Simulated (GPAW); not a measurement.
## HgS (Cinnabar): G0W0 with GPAW, start to end

Wanted: ground state, empty states, screening and self-energy for HgS (Cinnabar).

Main program and level: GPAW 26.7.0; PBE and many-body steps on it, plane waves.

## 1. Starting point

It takes space group P3_221 (No. 154, trigonal). Conventional cell: a = 4.145 Å, b = 4.145 Å, c = 9.496 Å, α = 90.00°, β = 90.00°, γ = 120.00°. Nearest to Hg lie 2 S at 2.37 Å. Nearest to S lie 2 Hg at 2.37 Å. Farther neighbours and most contacts between anions are not listed.

The cell and positions come from the Crystallography Open Database and are kept as given unless a step says otherwise. Spin-orbit coupling is left out unless a step names it.

## 2. Ground state

This step: GPAW 26.7.0; DFT, PBE, plane waves, PAW.

The ground-state density comes first.

run.py

```python
import json
import numpy as np
from gpaw.mpi import world
from ase import Atoms
from gpaw import GPAW, PW, FermiDirac

atoms = Atoms(['Hg', 'Hg', 'Hg', 'S', 'S', 'S'],
    cell=[[4.1450000000, 0.0000000000, 0.0000000000],
      [-2.0725000000, 3.5896752987, 0.0000000000],
      [0.0000000000, 0.0000000000, 9.4960000000]],
    scaled_positions=[[0.7198000000, 0.0000000000, 0.6666666667],
      [0.0000000000, 0.7198000000, 0.3333333333],
      [0.2802000000, 0.2802000000, 0.0000000000],
      [0.4889000000, 0.0000000000, 0.1666666667],
      [0.0000000000, 0.4889000000, 0.8333333333],
      [0.5111000000, 0.5111000000, 0.5000000000]],
    pbc=(True, True, True))
calc = GPAW(mode=PW(450),
    xc='PBE',
    kpts={'size': (6, 6, 4), 'gamma': True},
    occupations=FermiDirac(0.001),
    nbands=-9,
    convergence={'density': 1e-6, 'bands': -3},
    maxiter=100,
    txt='gs.txt')
atoms.calc = calc
res = {'energy': atoms.get_potential_energy()}
kpts = calc.get_ibz_k_points()
res['kpts'] = kpts
res['eigenvalues'] = [calc.get_eigenvalues(kpt=k) for k in range(len(kpts))]
res['n_electrons'] = calc.get_number_of_electrons()
calc.write('gs.gpw')

if world.rank == 0:
    with open('result.json', 'w') as f:
        json.dump(res, f, default=lambda x: x.tolist())
```

Run with:

```sh
> mpirun -n 4 gpaw python run.py
```

Numbers of over 12 decimals in the logs are rounded to 6 here.

Output:

```text
__  _  _
 | _ |_)|_||  |
 |__||  | ||/\| - 26.7.0

Input parameters:
  mode=PW(ecut=450.000000),
  convergence={'density': 1e-06, 'bands': -3},
  kpts=MonkhorstPack(size=(6, 6, 4), gamma=True),
  maxiter=100,
  nbands=-9,
  occupations=Occupations(name='fermi-dirac', width=0.001, fixmagmom=False),
  xc=XC(name='PBE')
  [... matrices ...]
Diagonalizing LCAO Hamiltonian
Converting LCAO to pw mode

         S

                  Hg
               S

         Hg

                S

             Hg

Atoms  # Å, Bohr magnetons
|   | symbol |         x |        y |        z |    initial magnetic moments |
| 0 |     Hg |  2.983571 | 0.000000 | 6.330667 | ( 0.0000,  0.0000,  0.0000) |
| 1 |     Hg | -1.491785 | 2.583848 | 3.165333 | ( 0.0000,  0.0000,  0.0000) |
| 2 |     Hg |  0.580714 | 1.005827 | 0.000000 | ( 0.0000,  0.0000,  0.0000) |
| 3 |      S |  2.026490 | 0.000000 | 1.582667 | ( 0.0000,  0.0000,  0.0000) |
| 4 |      S | -1.013245 | 1.754992 | 7.913333 | ( 0.0000,  0.0000,  0.0000) |
| 5 |      S |  1.059255 | 1.834683 | 4.748000 | ( 0.0000,  0.0000,  0.0000) |

Unit cell  # Å
| periodic |         x |        y |        z |  lengths |     angles |
|      yes |  4.145000 | 0.000000 | 0.000000 | 4.145000 |  90.000000 |
|      yes | -2.072500 | 3.589675 | 0.000000 | 4.145000 |  90.000000 |
|      yes |  0.000000 | 0.000000 | 9.496000 | 9.496000 | 120.000000 |

Number of symmetries: 2
Symmetry operations  # r_c * U_cc + t_c -> r_c
|   | kind |            matrix            |
| 0 |  E   |  1, 0, 0,  0, 1, 0,  0, 0, 1 |
| 1 |  C2  |  0, 1, 0,  1, 0, 0,  0, 0,-1 |

BZ-sampling:
  Number of BZ points: 144
  Number of IBZ points: 47

  Monkhorst-Pack size: [6, 6, 4]
  Monkhorst-Pack shift: [0.083333, 0.083333, 0.125]

K-points  # in reciprocal-cell coordinates
|     |                                coordinates |     weight |
|   0 | (  0.00000000,   0.00000000,   0.00000000) | 0.00694444 |
|   1 | (  0.00000000,   0.00000000,   0.25000000) | 0.01388889 |
|   2 | (  0.00000000,   0.00000000,   0.50000000) | 0.00694444 |
|   3 | (  0.16666667,  -0.16666667,  -0.25000000) | 0.01388889 |
|   4 | (  0.16666667,  -0.16666667,   0.00000000) | 0.01388889 |
|   5 | (  0.16666667,  -0.16666667,   0.25000000) | 0.01388889 |
|   6 | (  0.16666667,  -0.16666667,   0.50000000) | 0.01388889 |
|   7 | (  0.16666667,   0.00000000,  -0.25000000) | 0.02777778 |
|   8 | (  0.16666667,   0.00000000,   0.00000000) | 0.02777778 |
|   9 | (  0.16666667,   0.00000000,   0.25000000) | 0.02777778 |
| ... |                                            |            |
|  46 | (  0.50000000,   0.50000000,   0.50000000) | 0.00694444 |

Plane wave coefficients: 3087
Cutoff: 450.000000 eV

Spin-components: 1 (collinear spins)
Bands:           45
Projectors:      33
Spin-degeneracy: 2
Datatype:        complex128

  Storage: CPU
  Wave functions: 103_245_840 bytes (25_811_460 per core)
  Projectors: 59_653_152 bytes (14_913_288 per core)
  [... matrices ...]
Parallelization:
  kpt:    4
  domain: 1
  band:   1

Density:
  Valence electrons: 72.0
  Components: 1
  Grid points: [21 21 48]
  Charge: 0.0  # |e|

Potential:
  Grid points: [21 21 48]

species:
  Hg:
    name:    Mercury
    Z:       80.0
    valence: 18
    core:    62
    charge:  0.0  # [|e|]
    compensation charges:
      type: gauss
      rc: 0.41  # [Å]
      lmax: 2
    cutoffs:
      filter: 2.17  # [Å]
      core: 2.06  # [Å]
    projectors
    | kind |    occ | energy [eV] | rcut [Å] |
    |   6s |  2.000 |      -6.783 |    1.307 |
    |   5p |  6.000 |     -66.572 |    1.291 |
    |   6p |  0.000 |      -1.056 |    1.291 |
    |   5d | 10.000 |      -9.891 |    1.302 |
    |    s |        |      20.429 |    1.307 |
    |    d |        |      17.320 |    1.302 |

    Using partial waves for Hg as LCAO basis

  S:
    name:    Sulfur
    Z:       16.0
    valence: 6
    core:    10
    charge:  0.0  # [|e|]
    compensation charges:
      type: gauss
      rc: 0.24  # [Å]
      lmax: 2
    cutoffs:
      filter: 1.77  # [Å]
      core: 1.66  # [Å]
    projectors
    | kind |    occ | energy [eV] | rcut [Å] |
    |   3s |  2.000 |     -17.254 |    0.974 |
    |   3p |  4.000 |      -7.008 |    0.979 |
    |    s |        |       9.957 |    0.974 |
    |    p |        |      20.203 |    0.979 |
    |    d |        |       0.000 |    0.900 |

    Using partial waves for S as LCAO basis

Reference energy: -1632040.195875  # eV

eigensolver:
  PPCG
  Converge bands: -3
  niter=2

density mixing:
  MSR1-Mixer
  Pratt-step length: 0.05
  Maximum mixing coefficient: 0.75
  Old densities: 10
  SVD Regularization: 0.005
  Good broyden scale: 1.0
  Trust region scale: 1.0
  Backstep threshold: 4.0
  History deletion threshold: 6.0
  Fourier metric: weight=20.0, sigma=0.015

occupation numbers:
  Fermi-Dirac:
    width: 0.0010  # eV

poisson solver:
  ecut: 3600.000000  # eV

xc functional:
  name: PBE with 2 nearest neighbor stencil

Initialization done in: 2.680 s

convergence criteria:
- Maximum integral of absolute [dens]ity change: 1e-06 electrons / valence electron
- Maximum [total energy] change in last 3 cyles: 0.0005 eV / valence electron
- Maximum integral of absolute [eigenst]ate change: 4e-08 eV^2 / valence electron
maximum number of iterations: 100

SCF iterations
|iter     |     time |      energy | eigst |  dens |
|iter:   1|  |  -17.128210 | +0.45 |       |
|iter:   2|  |  -16.821076 | -0.63 | -1.27 |
|iter:   3|  |  -15.735833 | -0.93 | -1.32 |
|iter:   4|  |  -15.753724 | -1.90 | -1.75 |
|iter:   5|  |  -15.775038 | -2.38 | -2.14 |
|iter:   6|  |  -15.778259c| -3.12 | -2.89 |
|iter:   7|  |  -15.778425c| -3.56 | -3.36 |
|iter:   8|  |  -15.778477c| -4.18 | -3.51 |
|iter:   9|  |  -15.778490c| -5.00 | -4.17 |
|iter:  10|  |  -15.778491c| -5.71 | -4.68 |
|iter:  11|  |  -15.778491c| -6.49 | -5.07 |
|iter:  12|  |  -15.778491c| -7.23 | -5.52 |
|iter:  13|  |  -15.778491c| -7.52c| -5.95 |
|iter:  14|  |  -15.778491c| -7.83c| -6.46c|

Converged in 14 steps
SCF loop duration: 30.426 s (2.173 s/step)
Energy contributions relative to reference atoms: (reference = -1632040.195875)
  [... matrices ...]
Energy contributions:
  Kinetic:          86.773155
  Coulomb:         -71.720275
  Zero:             -6.335473
  External:          0.000000
  Xc:              -24.495899
  Entropy:          -0.000000
  Spinorbit:         0.000000
  ----------------------------
  Free energy:     -15.778491
  Extrapolated:    -15.778491

dipole moment: (-13.823009, -23.942153, -32.846348)  # |e|*Ang

Fermi level: 5.239
Eigenvalues  # (at kpt = [0.000, 0.000, 0.000])
| band index |      eig [eV] | occ [0-2] |
|          0 |       -58.169 |     2.000 |
|        ... |               |           |
|         28 |         0.641 |     2.000 |
|         29 |         2.904 |     2.000 |
|         30 |         3.342 |     2.000 |
|         31 |         3.342 |     2.000 |
|         32 |         3.440 |     2.000 |
|         33 |         4.411 |     2.000 |
|         34 |         4.734 |     2.000 |
|         35 |         4.734 |     2.000 |
|         36 |         6.205 |     0.000 |
[...]
|         40 |         9.748 |     0.000 |
|         41 |        10.420 |     0.000 |
|         42 |        11.389 |     0.000 |
|         43 |        11.389 |     0.000 |
|         44 |        12.358 |     0.000 |

Gap: 1.436 eV
Transition (v -> c):
  (s=0, k=1, n=35, [0.00, 0.00, 0.25]) -> (s=0, k=0, n=36, [0.00, 0.00, 0.00])
Direct/indirect transitions are different
Direct gap: 1.470 eV
Transition at: (s=0, k=0, n=35, [0.00, 0.00, 0.00])
# Writing to gs.gpw (mode='')
  [... matrices ...]
```

Run time: 35 s. Hardware: 4 MPI ranks of Intel Xeon Platinum 8375C at 2.90GHz (Ice Lake), shared host; peak memory 0.9 GiB; 2.3 min of CPU time.

Numbers from this step:

| Item | Value |
| --- | --- |
| total energy | -15.78 eV |
| gap | 1.436 eV |
| k of the valence top | 0, 0, 0.25 |
| k of the conduction bottom | 0, 0, 0 |
| least direct gap | 1.470 eV |

The gap is indirect, with the least direct gap 0.03 eV higher.

## 3. Empty states on the mesh, 3×3×2 mesh, 330 bands

The sums over transitions need many empty states on a uniform mesh; this step solves for them.

run.py

```python
import json
import numpy as np
from gpaw.mpi import world
from gpaw import GPAW

calc = GPAW('gs.gpw').fixed_density(kpts={'size': (3, 3, 2), 'gamma': True},
    parallel={'domain': 1, 'band': 1},
    txt='nscf.txt')
calc.diagonalize_full_hamiltonian(nbands=330)
calc.write('full.gpw', mode='all')
res = {}
kpts = calc.get_ibz_k_points()
res['kpts'] = kpts
res['eigenvalues'] = [calc.get_eigenvalues(kpt=k) for k in range(len(kpts))]
res['n_electrons'] = calc.get_number_of_electrons()

if world.rank == 0:
    with open('result.json', 'w') as f:
        json.dump(res, f, default=lambda x: x.tolist())
```

Run with:

```sh
> mpirun -n 4 gpaw python run.py
```

Output:

```text
Diagonalizing LCAO Hamiltonian
Converting LCAO to pw mode
convergence criteria:
- Maximum integral of absolute [eigenst]ate change: 4e-08 eV^2 / valence electron
maximum number of iterations: 100

SCF iterations
|iter     |     time |      energy | eigst |  dens |
|iter:   1|  |             | +0.46 |       |
|iter:   2|  |             | -0.66 |       |
|iter:   3|  |             | -1.73 |       |
[...]
|iter:  12|  |             | -6.92 |       |
|iter:  13|  |             | -7.39 |       |
|iter:  14|  |             | -7.87c|       |
SCF steps: 14
  __  _  _
 | _ |_)|_||  |
 |__||  | ||/\| - 26.7.0

Input parameters:
  mode=PW(ecut=450.000000),
  convergence={'density': 1e-06, 'bands': -3},
  gpts=array([21, 21, 48]),
  kpts=MonkhorstPack(size=(3, 3, 2), gamma=True),
  maxiter=100,
  nbands=45,
  occupations=Occupations(name='fermi-dirac', width=0.001, fixmagmom=False),
  parallel={'domain': 1, 'band': 1},
  xc=XC(name='PBE')
Matrix size: 3056x3056
# Writing to full.gpw (mode='all')
  [... matrices ...]

timing:  # [seconds]
  Total: 35.792  # ━━━━━━━━━━━━━━━━━━━━━━━━━━━━━━━━━━━━━━━━━━━━━━━━━━━━━━━━━━
```

It took 45 s on 4 MPI ranks; peak memory 3.8 GiB.

Numbers from this step:

| Quantity | Value |
| --- | --- |
| gap | 1.470 eV |
| k of the valence top | 0, 0, 0 |
| k of the conduction bottom | 0, 0, 0 |
| least direct gap | 1.470 eV |
| k points computed | 8 |
| lowest point of the top converged band, above the valence top | 86.2989 eV |

On this mesh the gap is 1.470 eV. The earlier step found 1.436 eV, so this mesh misses an edge.

## 4. Screening and self-energy, 3×3×2 mesh, 149 bands, screening to 60 eV

Now the one-shot GW correction: screening in the RPA, then the self-energy of the levels asked for.

This step: G0W0 on PBE, plane waves, PAW.

run.py

```python
import json
import numpy as np
from gpaw.mpi import world
from gpaw.response.g0w0 import G0W0

gw = G0W0('full.gpw',
    filename='gw',
    kpts=[0],
    bands=(34, 38),
    ecut=60,
    nbands=149,
    integrate_gamma='WS',
    ppa=True)
gw.calculate()
res = {mode: {k: v for k, v in r.items() if k != 'sigma_eskwn'}
       for mode, r in gw.all_results.items()}

if world.rank == 0:
    with open('result.json', 'w') as f:
        json.dump(res, f, default=lambda x: x.tolist())
```

Run with:

```sh
> mpirun -n 4 gpaw python run.py
```

Output:

```text
Using integrator: PointIntegrator
FrequencyGridDescriptor(from 0.000+0.000j to 0.000+27.211j eV, 2 points)
Nonperiodic BCs:  [False False False]
Using integrator: PointIntegrator
FrequencyGridDescriptor(from 0.000+0.000j to 0.000+27.211j eV, 2 points)
Nonperiodic BCs:  [False False False]
  ___  _ _ _
 |   || | | |
 | | || | | |
 |__ ||_____|
 |___|

BZ k-points: Symmetries present (total): 2

  [... matrices ...]
18 k-points: 3 x 3 x 2 Monkhorst-Pack grid + [0.000000,0.000000,1/4]
8 k-points in the irreducible part of the Brillouin zone
       k-points in crystal coordinates                weights
   0:     0.00000000    0.00000000    0.00000000          1/18
   1:     0.00000000    0.00000000    0.50000000          1/18
   2:     0.33333333   -0.33333333    0.00000000          2/18
   3:     0.33333333   -0.33333333    0.50000000          2/18
   4:     0.33333333    0.00000000    0.00000000          4/18
   5:     0.33333333    0.00000000    0.50000000          4/18
   6:     0.33333333    0.33333333    0.00000000          2/18
   7:     0.33333333    0.33333333    0.50000000          2/18

Distributing spins, k-points and bands (1 x 1 x 4) over 4 processes
Number of blocks: 1

Quasi particle states:
k-points (IBZ indices): [0]
Band range: (34, 38)
  [... matrices ...]
Computational parameters:
Plane wave cut-off: 60 eV
Number of bands: 149
Coulomb cutoff: None
Broadening: 0.1 eV

fxc modes: GW
Kernel: RPA
Using Godby-Needs plasmon-pole approximation:
  Fitting energy: i*E0, E0 = 1.000 Hartree
Summing all q:

Calculating screened Coulomb potential
No Coulomb truncation
FrequencyGridDescriptor(from 0.000+0.000j to 0.000+27.211j eV, 2 points)
Removing empty qpoint cache files...

Calculating chi0 body with:
    Ground state adapter containing:
    Number of spins: 1
    Number of kpoints: 18
    Number of irreducible kpoints: 8
    Number of completely occupied states: 36
    Number of partially occupied states: 36
    Occupied states memory: 11.6279296875 M / cpu

    Linear response parametrization:
    q_c: [0.0, 0.0, 0.0]
    Number of frequency points: 2
    Planewave cutoff: 60.0
    Number of bands: 149
    Number of planewaves: 149
    Broadening (eta): 1e-06
    comm.size: 4
    kncomm.size: 4
    blockcomm.size: 1

    Memory estimate of potentially large arrays:
        chi0_wGG: 0.677521 M / cpu
Integrating chi0 body.

Symmetries of q_c:
    Direct symmetries (Uq -> q): 2
    Indirect symmetries (TUq -> q): 2
In total 4 allowed symmetries.

  [... matrices ...]
8 groups of equivalent kpoints. 55.555556% reduction.

Integral kind: response function
Integrating chi0 head and wings.

Symmetries of q_c:
    Direct symmetries (Uq -> q): 2
    Indirect symmetries (TUq -> q): 2
In total 4 allowed symmetries.

  [... matrices ...]
8 groups of equivalent kpoints. 55.555556% reduction.

Integral kind: response function wings

Calculating chi0 body with:
    Ground state adapter containing:
    Number of spins: 1
    Number of kpoints: 18
    Number of irreducible kpoints: 8
    Number of completely occupied states: 36
    Number of partially occupied states: 36
    Occupied states memory: 11.6279296875 M / cpu

[... the further q-points ...]

Results:
f:      Occupation numbers
eps:     KS-eigenvalues [eV]
vxc:     KS vxc [eV]
exx:     Exact exchange [eV]
sigma:   Self-energies [eV]
dsigma:  Self-energy derivatives
Z:       Renormalization factors
qp:      QP-energies [eV]

k-point 0 (0): (0.000, 0.000, 0.000)                GW
band       f     eps     vxc     exx   sigma  dsigma       Z      qp
                                                                   GW
  34   1.000   4.734 -17.884 -20.786   2.735  -0.276   0.784   4.603
  35   1.000   4.734 -17.884 -20.786   2.735  -0.276   0.784   4.603
  36   0.000   6.205 -18.389 -15.208  -2.287  -0.247   0.802   6.921
  37   0.000   8.138 -13.668  -9.554  -3.408  -0.232   0.812   8.710
```

Run time: 45 s. Hardware: 4 MPI ranks; peak memory 1.6 GiB; 3 min of CPU time.

Numbers from this step:

* G0W0 gap on the points computed: 2.318 eV
* least direct G0W0 gap on the computed points: 2.318 eV
* Z at the valence top: 0.7840
* Z at the conduction bottom: 0.8020
* starting gap on the mesh: 1.470 eV
* k of the valence top: 0, 0, 0
* k of the conduction bottom: 0, 0, 0

The gap on the mesh goes from 1.47 eV to 2.32 eV, a correction of +0.85 eV. The start differs from the 1.44 eV found before because the two sample other k points.

Limits: finite bands, cutoff and mesh; no spin-orbit coupling; coarse k mesh. v1 is the top filled band, c1 the lowest empty one. Levels before and after the correction, in eV, zero at the valence-band top of each column:

```
           conduction bottom  valence top
Kohn-Sham               1.47         0.00
     G0W0               2.32         0.00
```

```
             level  energy (eV)
Kohn-Sham  Γ v2-v1        0.000
Kohn-Sham     Γ c1        1.470
Kohn-Sham     Γ c2        3.403
     G0W0  Γ v2-v1        0.000
     G0W0     Γ c1        2.318
     G0W0     Γ c2        4.107
```

## 5. Where the time went

Times are wall times on 4 MPI ranks of Intel Xeon Platinum 8375C at 2.90GHz (Ice Lake), shared host, good to a factor of about two.

| step | time | share | memory (GiB) |
| --- | --- | --- | --- |
| ground state | 35 s | 28 % | 0.9 |
| empty states on the mesh | 45 s | 36 % | 3.8 |
| screening and self-energy | 45 s | 36 % | 1.6 |

## 6. Results

* PBE gap: 1.44 eV, indirect (only 34 meV under the direct gap)
* G0W0 gap on the mesh: 2.32 eV
* G0W0 gap over the zone (rigid shift): 2.28 eV
* GW settings: 3×3×2 mesh, 149 bands, screening to 60 eV, Godby-Needs plasmon pole
* known limits: not at the basis limit; no spin-orbit coupling; coarse k mesh

In words: G0W0 moves the gap on the mesh from 1.47 eV to 2.32 eV (+0.85 eV), with Z of 0.78 and 0.80 at the edges. The mesh misses the band edges by 0.03 eV in all; a rigid shift gives 2.28 eV for the zone. Only 1 of the mesh's irreducible points was corrected, so a valley elsewhere could overtake. Bands and cutoff are finite, so the gap is not at the basis limit. The miss can reach some tenths of an eV and take either sign; the mesh is an error of its own. These stock PAW sets were not made for GW. In the G0W0 run levels were corrected at 1 k point alone, so a gap called «on the mesh» is the least over those, and an edge elsewhere would be missed. The 3×3×2 mesh is coarse for this cell, which bears on the long-range parts of exchange and screening. The many-body steps are scalar-relativistic: spin-orbit coupling is not in them.

[Paths, hosts, dates, memory and timing lines, banners, echoed tables and standing remarks are left out of the program output.]

[Logs are printed without paths, hosts, clocks, repeated set-up lines and the standing remarks that a program may print on its own settings, such as how far it seeks lower states.]

[Runs of the session that timed out or met a known fault of the program may be left out.]

[Hosts, paths, dates, database ids (printed as entryN), source tags and the programs' standing remarks are cut or masked in the printed files.]
